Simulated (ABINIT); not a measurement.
# WO3 (Pm-3m): G0W0 with ABINIT, start to end, part 3 of 3

How does a plane-wave GW calculation on WO3 (Pm-3m) run from the first input to the gap?

ABINIT 10.8.3; LDA and many-body steps on it, plane waves. Known limits of the many-body steps: not at the basis limit; no spin-orbit coupling; coarse k mesh.

So far. Step 4 (Empty states on the mesh, 4×4×4 mesh, 1025 bands): On this mesh the gap is 0.538 eV. Step 5 (Screening, 4×4×4 mesh, 706 bands, screening to 390.5 eV): Local fields lower ε∞ by 4 %. On a Γ-centred mesh this coarse the value itself is usually too large, while a short band sum pulls it down.

### Step 6. Self-energy, 4×4×4 mesh, 706 bands, screening to 390.5 eV

The self-energy is evaluated for the states that the input lists, and the levels follow from it, in one-shot runs by the linearised quasiparticle equation.

This step: G0W0 on LDA, plane waves, norm-conserving pseudopotentials.

The input, run.abi:

```
acell 3*1.0 Angstrom
rprim 
  3.806204750000 0.000000000000 0.000000000000
  0.000000000000 3.806204750000 0.000000000000
  0.000000000000 0.000000000000 3.806204750000
ntypat 2
znucl 74 8
natom 4
typat 1 2 2 2
xred 
  0.000000000000 0.000000000000 0.000000000000
  0.000000000000 0.000000000000 0.500000000000
  0.000000000000 0.500000000000 0.000000000000
  0.500000000000 0.000000000000 0.000000000000
pp_dirpath "pseudos"
pseudos "W.upf, O.upf"
ecut 36
ngkpt 4 4 4
nshiftk 1
shiftk 0 0 0
kptopt 1
chksymbreak 0
istwfk *1
occopt 1
irdwfk 1
optdriver 4
nband 706
gwcalctyp 0
ecutsigx 36
symsigma 1
nkptgw 4
kptgw 
  0.5000000000 0.5000000000 0.5000000000
  0.0000000000 0.0000000000 0.0000000000
  0.5000000000 0.0000000000 0.0000000000
  0.5000000000 0.5000000000 0.0000000000
bdgw 
  14 19
  14 19
  15 19
  14 18
ecuteps 14.35
irdscr 1
ppmodel 1
indata_prefix "in"
outdata_prefix "out"
tmpdata_prefix "tmp"
```

Command:

```sh
$ OMP_NUM_THREADS=1 mpirun -n 4 abinit run.abi > log
```

Numbers of over 12 decimals in the logs are rounded to 6 here.

Log:

```text
.Version 10.8.3 of ABINIT. v10.8.2 released Aug 2026.

 Symmetries : space group Pm -3 m (#221); Bravais cP (primitive cubic)
[... echo of the input left out ...]
== DATASET  1 ==================================================================
-   mpi_nproc: 4, omp_nthreads: 1 (-1 if OMP is not activated)

--- !DatasetInfo
iteration_state: {dtset: 1, }
dimensions: {natom: 4, nkpt: 10, mband: 706, nsppol: 1, nspinor: 1, nspden: 1, mpw: 3887, }
cutoff_energies: {ecut:  36.0, pawecutdg:  -1.0, }
electrons: {nelect:   3.20000000E+01, charge:   0.00000000E+00, occopt:   1.00000000E+00, tsmear:   1.00000000E-02, }

 SIGMA: Calculation of the GW corrections

 Based on a program developped by R.W. Godby, V. Olevano, G. Onida, and L. Reining.
 Incorporated in ABINIT by V. Olevano, G.-M. Rignanese, and M. Torrent.
.Using double precision arithmetic ; gwpc =  8

[... cell and pseudopotentials left out ...]
--------------------------------------------------------------------------------

 ==== K-mesh for the wavefunctions ====
 Number of points in the irreducible wedge :    10
[... list of points left out ...]
 Together with 48 symmetry operations and time-reversal symmetry
 yields    64 points in the full Brillouin Zone.

 ==== Q-mesh for screening function ====
 Number of points in the irreducible wedge :    10
[... list of points left out ...]
 Together with 48 symmetry operations and time-reversal symmetry
 yields    64 points in the full Brillouin Zone.

 vcoul_init : cutoff-mode = AUXILIARY_FUNCTION
 q-points for optical limit:   1
     1)      0.000010    0.000020    0.000030
 setmesh: FFT mesh size selected  =    40x   40x   40
          total number of points  =        64000

 Number of electrons calculated from density =   32.0000; Expected =   32.0000
 average of density, n =  0.085996
 r_s =    1.4054
 omega_plasma =   28.2875 [eV]

 === KS Band Gaps ===
  >>>> For spin  1
   Minimum direct gap =   1.6020 [eV], located at k-point      :   0.0000  0.0000  0.0000
   Fundamental gap    =   0.5376 [eV], Top of valence bands at :   0.5000  0.5000  0.5000
                                       Bottom of conduction at :   0.0000  0.0000  0.0000
 SIGMA fundamental parameters:
 PLASMON POLE MODEL  1
 number of plane-waves for SigmaX                 3887
 number of plane-waves for SigmaC and W            949
 number of plane-waves for wavefunctions          3887
 number of bands                                   706
 number of independent spin polarizations            1
 number of spinorial components                      1
 number of k-points in IBZ                          10
 number of q-points in IBZ                          10
 number of symmetry operations                      48
 number of k-points in BZ                           64
 number of q-points in BZ                           64
 number of frequencies for dSigma/dE                 9
 frequency step for dSigma/dE [eV]                0.25
 number of omega for Sigma on real axis              0
 max omega for Sigma on real axis  [eV]           0.00
 zcut for avoiding poles [eV]                     0.10

 EPSILON^-1 parameters (SCR file):
 dimension of the eps^-1 matrix on file            949
 dimension of the eps^-1 matrix used               949
 number of plane-waves for wavefunctions          3887
 number of bands                                   706
 number of q-points in IBZ                          10
 number of frequencies                               2
 number of real frequencies                          1
 number of imag frequencies                          1

 matrix elements of self-energy operator (all in [eV])

 Perturbative Calculation

--- !SelfEnergy_ee
iteration_state: {dtset: 1, }
kpoint     : [   0.500,    0.500,    0.500, ]
spin       : 1
KS_gap     :    5.462
QP_gap     :    6.473
Delta_QP_KS:    1.011
data: !SigmaeeData |
     Band     E0 <VxcDFT>   SigX SigC(E0)      Z dSigC/dE  Sig(E)    E-E0       E
       14   3.469 -20.303 -25.341   4.525   0.737  -0.357 -20.681  -0.378   3.091
       15   3.469 -20.303 -25.341   4.525   0.737  -0.357 -20.681  -0.378   3.091
       16   3.469 -20.303 -25.341   4.525   0.737  -0.357 -20.681  -0.378   3.091
       17   8.931 -19.316 -12.406  -6.065   0.750  -0.333 -18.682   0.633   9.564
       18   8.931 -19.316 -12.406  -6.065   0.750  -0.333 -18.682   0.633   9.564
       19   8.931 -19.316 -12.406  -6.065   0.750  -0.333 -18.682   0.633   9.564

--- !SelfEnergy_ee
iteration_state: {dtset: 1, }
kpoint     : [   0.000,    0.000,    0.000, ]
spin       : 1
KS_gap     :    1.602
QP_gap     :    2.579
Delta_QP_KS:    0.977
data: !SigmaeeData |
     Band     E0 <VxcDFT>   SigX SigC(E0)      Z dSigC/dE  Sig(E)    E-E0       E
       14   2.405 -20.293 -25.248   4.326   0.748  -0.336 -20.764  -0.470   1.934
       15   2.405 -20.293 -25.248   4.326   0.748  -0.336 -20.764  -0.470   1.934
       16   2.405 -20.293 -25.248   4.326   0.748  -0.336 -20.764  -0.470   1.934
       17   4.007 -16.564 -11.423  -4.507   0.799  -0.251 -16.057   0.506   4.513
[...]
--- !SelfEnergy_ee
iteration_state: {dtset: 1, }
kpoint     : [   0.500,    0.000,    0.000, ]
spin       : 1
KS_gap     :    1.677
QP_gap     :    2.638
Delta_QP_KS:    0.961
data: !SigmaeeData |
     Band     E0 <VxcDFT>   SigX SigC(E0)      Z dSigC/dE  Sig(E)    E-E0       E
[...]
--- !SelfEnergy_ee
iteration_state: {dtset: 1, }
kpoint     : [   0.500,    0.500,    0.000, ]
spin       : 1
KS_gap     :    4.095
QP_gap     :    5.072
Delta_QP_KS:    0.977
data: !SigmaeeData |
     Band     E0 <VxcDFT>   SigX SigC(E0)      Z dSigC/dE  Sig(E)    E-E0       E
       14   1.538 -18.124 -23.545   4.761   0.732  -0.367 -18.607  -0.483   1.056
       15   1.538 -18.124 -23.545   4.761   0.732  -0.367 -18.607  -0.483   1.056
       16   3.457 -20.279 -25.320   4.526   0.737  -0.357 -20.658  -0.379   3.078
       17   7.552 -19.398 -13.708  -4.907   0.763  -0.311 -18.801   0.597   8.149
       18   7.552 -19.398 -13.708  -4.907   0.763  -0.311 -18.801   0.597   8.149

== END DATASET(S) ==============================================================
================================================================================

 -outvars: echo values of variables after computation  --------
           etotal      0.0000000000E+00
            nband         706
             nkpt          10
          spgroup         221
 [... the other variables as echoed above ...]

 Calculation completed.
```

Elapsed: 36 min, on 4 MPI ranks of Arm Neoverse V1, shared host; peak memory 6.6 GiB.

This step gave:

| Property | Result |
| --- | --- |
| G0W0 gap on the mesh | 1.422 eV |
| starting gap on the mesh | 0.5376 eV |
| k of the valence top | 0.5, 0.5, 0.5 |
| k of the conduction bottom | 0, 0, 0 |
| Z at the valence top | 0.737 |
| Z at the conduction bottom | 0.799 |
| least direct G0W0 gap on the computed points | 2.579 eV |

The gap on the mesh goes from 0.54 eV to 1.42 eV, a correction of +0.88 eV.

Limits: finite bands, cutoff and mesh; no spin-orbit coupling; coarse k mesh. v1 is the top filled band, c1 the lowest empty one. Levels before and after the correction, in eV, zero at the valence-band top of each column:

```
           conduction bottom  valence top
Kohn-Sham               0.54         0.00
     G0W0               1.42         0.00
```

```
                         level  energy (eV)
Kohn-Sham  (0.5 0.5 0.5) v3-v1        0.000
Kohn-Sham  (0.5 0.5 0.5) c1-c3        5.462
Kohn-Sham              Γ v3-v1       -1.064
Kohn-Sham              Γ c1-c3        0.538
     G0W0  (0.5 0.5 0.5) v3-v1        0.000
     G0W0  (0.5 0.5 0.5) c1-c3        6.473
     G0W0              Γ v3-v1       -1.157
     G0W0              Γ c1-c3        1.422
```

### Step 7. Where the time went

Times are wall times on 4 MPI ranks of Arm Neoverse V1, shared host, good to a factor of about two.

| step | time | share | memory (GiB) |
| --- | --- | --- | --- |
| ground state | 23 s | 0 % | 0.3 |
| bands along the symmetry lines | 25 s | 1 % | 0.32 |
| empty states on the mesh | 2.8 min | 4 % | 3.6 |
| screening | 39 min | 49 % | 5.1 |
| self-energy | 36 min | 46 % | 6.6 |

### Step 8. Summary of results

| Item | Value |
| --- | --- |
| LDA gap | 0.54 eV, indirect |
| G0W0 gap on the mesh | 1.42 eV |
| GW settings | 4×4×4 mesh, 706 bands, screening to 390.5 eV, Godby-Needs plasmon pole |
| known limits | not at the basis limit; no spin-orbit coupling; coarse k mesh |

What this shows: G0W0 moves the gap on the mesh from 0.54 eV to 1.42 eV (+0.88 eV), with Z of 0.74 and 0.80 at the edges. Local fields lower the RPA ε∞ on this mesh from 17.27 to 16.52; a Γ-centred mesh this coarse tends to raise both, most where the direct gap is narrow, while a short band sum lowers them. Bands and cutoff are finite, so the gap is not at the basis limit. The miss can reach some tenths of an eV and take either sign; the mesh is an error of its own. The 4×4×4 mesh is coarse for this cell, which bears on the long-range parts of exchange and screening. The many-body steps are scalar-relativistic: spin-orbit coupling is not in them.

[Paths, hosts, dates, memory and timing lines, banners, echoed tables and standing remarks are left out of the program output.]

[Logs are printed without paths, hosts, clocks, repeated set-up lines and the standing remarks that a program may print on its own settings, such as how far it seeks lower states.]

[Runs of the session that timed out or met a known fault of the program may be left out.]

[Hosts, paths, dates, database ids (printed as entryN), source tags and the programs' standing remarks are cut or masked in the printed files.]

[G0W0 gaps are taken among the corrected bands and points alone; a level outside them can change the order at an edge.]

[Where the unnamed code stands beside ABINIT at settings called matched, ABINIT's density can come from a denser mesh and the files from another edition; pairs whose starting gaps differed by over 0.03 eV were left out, so agreement reads better than it is.]
